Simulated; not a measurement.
# Charge state −1 of Cl_C in SiC (P6_3mc), part 2 of 2

Aim: the structure, spin and electronic states of Cl_C in SiC (P6_3mc) with charge −1. The model is a cell of 108 host atoms with 1 C taken out and 1 Cl put in.

Plane-wave PAW DFT, r2SCAN; relaxation and single points of a defect supercell at fixed charge in a uniform background.

So far. Step 2 (Geometry, r2SCAN): Among the atoms that came to bonding distance: Si51–Si37 2.56 Å (from 3.08); Si51–Si49 2.52 Å (from 3.08); Si51–Si85 2.57 Å (from 3.08).

## 3. Single point on the relaxed structure

Level of this step: plane-wave PAW DFT, r2SCAN; single point of a charged defect supercell on the structure relaxed with r2SCAN; PAW set soft_1.

The relaxed structure is kept and the sampling changed to a 2×2×2 shifted mesh. This run also reports how far each state near the gap is spread.

The sampling is now a 2×2×2 shifted mesh.

File qm1.point/input.yaml:

```yaml
crystal:
  checkpoint: "../qm1.relax.run"
  host: checkpoint
total_charge: -1
basis:
  ecutwfc: 500
  xc_grid: 2
hamiltonian:
  xc: r2scan
  pseudopotentials: { kind: paw, paw: { folder: soft_1 } }
kpoints:
  mp_grid: { grid: [2, 2, 2], shift: [0.5, 0.5, 0.5] }
scf:
  occupations: { method: fermi_dirac, width: 0.01 }
  max_iter: 60
output:
  forces: true
  eigenvalues: true
  charged_corrections:
    epsilon: [7.09, 7.09, 7.35]
    static_epsilon: [10.43, 10.43, 10.95]
    defect_position: [0.555556, 0.444444, 0.541528]
  eigenstates: { localisation: true }
  populations: true
  band_densities: [{ bands: [v1, v1] }, { bands: [c1, c1] }]
  write_density: true
  write_potential: true
  volumetric_format: npy
  elf: true
checkpoint:
  read: "../qm1.relax.run"
  write: "../qm1.point.run"
  compress: false
  write_wavefunctions: false
  write_every: 100000
```

Started as:

```sh
> dft run input.yaml --threads 4 --pin off --max-ram 15073MiB --backend cpu --events-out ev --progress --plain --runs-dir out
```

Numbers of over 12 decimals in the logs are rounded to 6 here.

What it wrote:

```text
[...]
crystal.checkpoint: the structure is that of <dir>, a `relax` run, at its step 15: its result, under r2scan at a charge of -1 e; 108 atoms read, 0 with a starting moment; crystal.structure_sha256 for this input is
[...]
Crystal: 108 atoms, lattice volume = 1116.095 Å³
Basis set: ecut = 500 eV, 28399 PW (Γ), exchange–correlation on 144×144×240 points (8 copies of the dense FFT grid, shifted against one another)
Bands: 326, of which v1, the nominal top of the filled ones, is band 218 counted from 1 (217 counted from 0)
Symmetry: 1 space group operations
[...]
k-points: 4 of 8 (time reversal used)
[...]
SCF iter   7: F=-48944.994855 eV  HF=-48944.994855 eV  |F-HF|=2.31e-8  |Δ(HF+E_count)|=   1.22e-7  Δρ=1.72e-6  dr2=5.27e-8  dr2_τ=2.98e-9  ethr=2.29e-11  ⟨swp⟩=17.2  Hψ=10846  notcnv=0
SCF 1 converged in 7 iterations: F = -48944.994855 eV  dr2 = 5.27e-8
[...]
SCF converged after 7 iterations
Free energy (F): -48944.994855 eV
[...]
Internal energy: -48944.994842 eV  (E = F + TS)
E sigma→0 (E₀):  -48944.994848 eV
Entropy (-TS):   -0.000013 eV (-0.000 meV/atom)
Fermi energy:    11.950911 eV
[...]
--- Forces (eV/Å), atoms counted from 1 ---
  atom   1  Si     0.01933088     0.01954310     0.07169785
  atom   2  Si    -0.02371890    -0.00504736     0.06193466
  [... 8 atoms left out ...]
  atom  11  C     -0.09168470     0.11325732    -0.09605611
  [... 35 atoms left out ...]
  atom  47  C      0.07113330    -0.02573105    -0.06767256
  [... 3 atoms left out ...]
  atom  51  Si     0.03103381     0.01466372     0.29572811
  [... 1 atom left out ...]
  atom  53  Si     0.01668566    -0.02187767     0.03924697
  [... 5 atoms left out ...]
  atom  59  Cl     0.10200382    -0.05599695     0.02747750
  [... 29 atoms left out ...]
  atom  89  Si     0.10384670    -0.13637408    -0.01423152
  [... 5 atoms left out ...]
  atom  95  C      0.10196032    -0.04247322    -0.14935660
  [... 5 atoms left out ...]
  atom 101  Si     0.02762283     0.00233536     0.02180515
  [... 2 atoms left out ...]
  atom 104  C      0.05320679    -0.03960209    -0.02968722
  [... 2 atoms left out ...]
  atom 107  C     -0.16348965     0.01845540    -0.09503609
  [... 1 atom left out ...]
  max |Σ_I F_I| component: 3.72e-2 eV/Å
[...]
F Makov-Payne    = n/a  (the rows are of the electrons' constant alone; dft place-levels tells what screens the charge)
[...]
--- Band table (eV) ---
[...]
[... further k-points left out ...]
--- Löwdin populations: 108 sites ---
  site symbol       q [e]
     0     Si      2.9375
     1     Si      2.9410
  [... 8 atoms left out ...]
    10      C      4.9828
  [... 35 atoms left out ...]
    46      C      4.9936
  [... 3 atoms left out ...]
    50     Si      3.2392
  [... 1 atom left out ...]
    52     Si      2.9525
  [... 5 atoms left out ...]
    58     Cl      6.9733
  [... 29 atoms left out ...]
    88     Si      3.3046
  [... 5 atoms left out ...]
    94      C      4.9942
  [... 5 atoms left out ...]
   100     Si      2.9527
  [... 2 atoms left out ...]
   103      C      4.9892
  [... 2 atoms left out ...]
   106      C      4.9829
  [... 1 atom left out ...]
  spilling = 0.011054 (of n_electrons = 436.000000)
--- Band densities, each state counted as filled ---
  window                                       electrons  max residual (eV)  cut levels
  bands: [v1, v1]                               2.000000             3.0e-9           0
  bands: [c1, c1]                               2.000000             9.5e-5           0
```

Run time: 84 s. Hardware: 4 threads of Intel Xeon 6975P-C (Granite Rapids), shared host; peak memory 8 GiB; 5.3 min of CPU time.

Under r2SCAN at a 2×2×2 shifted mesh the largest force component on this structure is 0.30 eV/Å, so it isn't at rest in these settings.

From eigenstates.tsv, first k-point; energies on the run's zero. The participation number counts the atoms that a state is spread over, of 108; bands count from 0.

```
spin  band  energy (eV)  occupation  participation  largest share on  share
both   212        8.928        2.00           74.9              C103   0.03
both   213        8.996        2.00           69.5               C21   0.03
both   214        9.092        2.00           67.1               C43   0.04
both   215        9.197        2.00           62.3               C67   0.04
both   216       11.296        2.00           23.4              Si89   0.15
both   217       11.846        2.00           32.2              Si51   0.11
both   218       12.335        0.00           66.4              Si88   0.03
both   219       12.371        0.00           67.4              Si64   0.03
both   220       12.748        0.00           65.9             Si101   0.06
both   221       12.813        0.00           86.2              Si53   0.04
both   222       13.117        0.00           69.4              Si53   0.06
```

Under r2SCAN at the first k-point of a 2×2×2 shifted mesh, the highest filled state is spread over 32 of 108 atoms, and the lowest empty one, 0.49 eV above it, is spread over 66 of 108 atoms.

Valence electrons by atom (Löwdin), nearest atoms first, with the excess over far atoms of the same element, which can also hold differences between inequivalent host sites (the log counts sites from 0):

```
 atom  distance from the centre (Å)  electrons  excess
 Cl59                          0.03      6.973       -
Si101                          2.21      2.953   0.005
 Si53                          2.21      2.952   0.005
 Si51                          2.57      3.239   0.292
 Si89                          2.60      3.305   0.357
  C95                          3.09      4.994   0.008
  C11                          3.09      4.983  -0.003
  C47                          3.09      4.994   0.007
```

Smooth density of the highest filled band in the ac plane at fractional y = 0.444, through the centre, with atoms of Si and C and Cl within 0.45 Å of it.

Ten steps, logarithmic in the rise over the least value, from '_' (0.00 Å⁻³) to '@' (0.17 Å⁻³), each cell a mean:
```
________________________........____________________
____________________..::..............______________
________________..::--::..__..____..::::..__________
______________..::--::::==++++++==::::----..________
____________..::::....++##%%@@%%##++::..::::........
____________..::::....++##@@@@@@%%++::__............
____________....::::::..--++****==::__..______......
____....__________..::----========--::______________
__......____________....::--====--::..________......
______..............__..::--::......________::::..__
::..__..----::::......::++++==..__________..--====--
==::__..--==::..........::::----..__..::::--==**++==
----..__....______........::::::..__..::::::..::::--
::::..______________............____......________..
....________________________......______..________..
____..::::..________........__..::::..______________
__....::::__________..::::..__..::::..______________
____________________________________________________
__________......______________________________..____
________________________....________________________
____________________________________________________
____________________________________________________
____________________________________________________
____________________________________________________
```
Columns run along a (9.2 Å), rows up along c (15.1 Å). Atoms in or near the plane, at fractional coordinates: Si at (0.22, 0.33), Si at (0.22, 0.67), C at (0.22, 0.21), C at (0.22, 0.54), Si at (0.56, 0.33), Si at (0.56, 0.71), C at (0.56, 0.21), Cl at (0.55, 0.54), Si at (0.89, 0.33), Si at (0.89, 0.67), C at (0.89, 0.21), C at (0.89, 0.55).

Smooth density of the lowest empty band in the ac plane at fractional y = 0.444, through the centre, with atoms of Si and C and Cl within 0.45 Å of it.

Ten steps, logarithmic in the rise over the least value, from '0' (0.01 × 1e-2 Å⁻³) to '9' (1.02 × 1e-2 Å⁻³), each cell a mean:
```
74678888864677777646899988
53456666542244555434667776
21122222234311221233323332
34432101344334443355542112
33332222332467776544443322
00111121100468887520122211
12210111010134553221001100
00000000001234554321111000
21234433211234554322344443
11134542100024543111234543
21113454321256542101135653
33223565432245541011246764
33222223333224442112343333
42245676643356665323577765
42367887632578887533688986
55566665445677667665677665
77777545666777557888876457
77777655666777557788776656
56667788645678777666678876
88766899888877898887679998
99975567899975467898765678
78763025688763135677641246
66654555555554455665445555
64678888865777777656788887
```
Columns run along a (9.2 Å), rows up along c (15.1 Å). Atoms in or near the plane, at fractional coordinates: Si at (0.22, 0.33), Si at (0.22, 0.67), C at (0.22, 0.21), C at (0.22, 0.54), Si at (0.56, 0.33), Si at (0.56, 0.71), C at (0.56, 0.21), Cl at (0.55, 0.54), Si at (0.89, 0.33), Si at (0.89, 0.67), C at (0.89, 0.21), C at (0.89, 0.55).

ELF in the ac plane at fractional y = 0.444, through the centre, with atoms of Si and C and Cl within 0.45 Å of it. It is the smooth field of the valence electrons, not physical close to the nuclei.

Ten even steps from '_' (0.02) to '@' (0.90), each cell a mean:
```
==++++--..____..--==++==::______..--++++==::______::
--++==::________::==++==::______..--==++--..______..
##%%%%**::____..++%%@@##==..____::**%%%%##--______--
%%@@@@##--____::**@@@@%%++::....--##@@@@%%==..__..++
==++++--..____..--========**##**==========::______::
--====::..____..::----==++##%%##**==------::..__..::
##****##++::::++******##**------++##****##**--::==**
%%##%%%%++--::==%%%%######==::--**######%%**------##
------========--==--::::::--==--::::::----====++====
::__..++%%@@@@%%++..__::++%%@@%%**--____--##@@@@@@##
**::==####--==####==..**@@##==##@@##..::**%%++::++%%
##==**%%%%==++%%%%**--**%%%%**%%@@**::--##@@##++##@@
------======++++==--::::--++****==....::--==========
==++==::..____..::====--..______..::--==--..______::
##******++::::==******##**==::--**##******++--::--**
%%##%%%%++----++%%%%##%%##==----**%%####%%**----==##
==--====--====--==------====++======----========--==
::__..==%%@@@@%%++..__::**@@@@@@##--____--##@@@@@@**
**::==####==--####==::++%%**::==%%##----**%%++--**%%
##==**%%%%++++%%@@**--##@@##==**@@%%++==%%@@**==##@@
==::--==++++++++==--::--==++========----==++++++++++
==++++::________::==++==..________--++++--..______..
##%%%%++::____..++%%@@##==..____::**%%%%##--______--
@@@@@@##--____::**@@@@@@**::____==%%@@@@%%==..__..++
```
Columns run along a (9.2 Å), rows up along c (15.1 Å). Atoms in or near the plane, at fractional coordinates: Si at (0.22, 0.33), Si at (0.22, 0.67), C at (0.22, 0.21), C at (0.22, 0.54), Si at (0.56, 0.33), Si at (0.56, 0.71), C at (0.56, 0.21), Cl at (0.55, 0.54), Si at (0.89, 0.33), Si at (0.89, 0.67), C at (0.89, 0.21), C at (0.89, 0.55).

From the caveats of place-levels on the r2SCAN run of this state at a 2×2×2 shifted mesh, each cut to its opening words:

- charge −1: it parts from the run at its places by a charge that spreads by about 1.8 Å along one vector (1.4 Å or more is wide), by the spins about the atoms, where the [...]
- charge −1: a band-filling correction moves a carrier to the host's band edge, which changes its energy by -0.000 eV
- charge −1: its alignment with the host at atomic sites is doubtful: the mean over the far sites moves by -0.0768 eV from their farther parts to their nearer, more than [...]
- charge −1: the host's ions (past the first shell or, of a walk that freed a part, those that it held) aren't shown at rest: they stand up to 0.132 Å off their sites, 1.95 [...]
- charge −1: its sublattices stand up to 0.0316 Å off the host's, which by the two runs' forces adds about +0.02 eV to its energy against the host's, and moves the band [...]

## 4. What came out

```
charge                                                                 : −1
total moment                                                           : none, the run has no spin polarisation
energy gained in the first finished relaxation of this state as set up : 10.15 eV, from the randomly displaced start
largest displacement from the ideal sites                              : 0.71 Å
neighbours of Cl59                                                     : Si 2.20, Si 2.20, Si 2.56, Si 2.63, C 3.09, C 3.09, C 3.10, C 3.10, C 3.11, C 3.11, C 3.12, C 3.12, C 3.12, C 3.13 Å
move of Cl59 off its site                                              : 0.03 Å
highest filled state at the first k-point                              : spread over 32 of 108 atoms
lowest empty state at the first k-point                                : 0.49 eV above it, spread over 66 of 108 atoms
```

**Reading.** At charge −1 the cell relaxes by 10.15 eV from its start (a figure that depends in part on that start) in its first finished relaxation; after the last one (r2SCAN) atoms stand up to 0.71 Å from the ideal sites; at the first k-point the highest filled state is spread over 32 of 108 atoms and the lowest empty one lies 0.49 eV above it. place-levels (r2SCAN) holds charge −1 at 0 μB (lowest) and 2 μB (0.22 eV over the lowest), and puts (0/−1) at 2.53 eV (with band filling) above the valence top, with a gap of 2.37 eV. The energy fell by 10.149 eV from the randomly displaced start; against the sites as typed, Si89 ends farthest off, by 0.71 Å, once the mean shift is taken out. Against a neutral run at the same places, place-levels reads the difference in charge as wide (1.75 Å where it is widest against the cell, wide from 1.39 Å); the carrier so read can be that of either run. What this leaves open: r2SCAN makes the gap too small and tends to spread out bound carriers; force components of up to 0.30 eV/Å remain in a run at the final settings.

[Logs are printed without paths, hosts, clocks, repeated set-up lines and the standing remarks that a program may print on its own settings, such as how far it seeks lower states.]

[Hosts, paths, dates, database ids (printed as entryN), source tags and the programs' standing remarks are cut or masked in the printed files.]

[A defect's name tells the site on which it was built; relaxed atoms can leave that site.]

[For some hosts the program warned that the k-mesh of the response run may be too coarse for force constants and the static dielectric constant; such warnings are not shown here.]
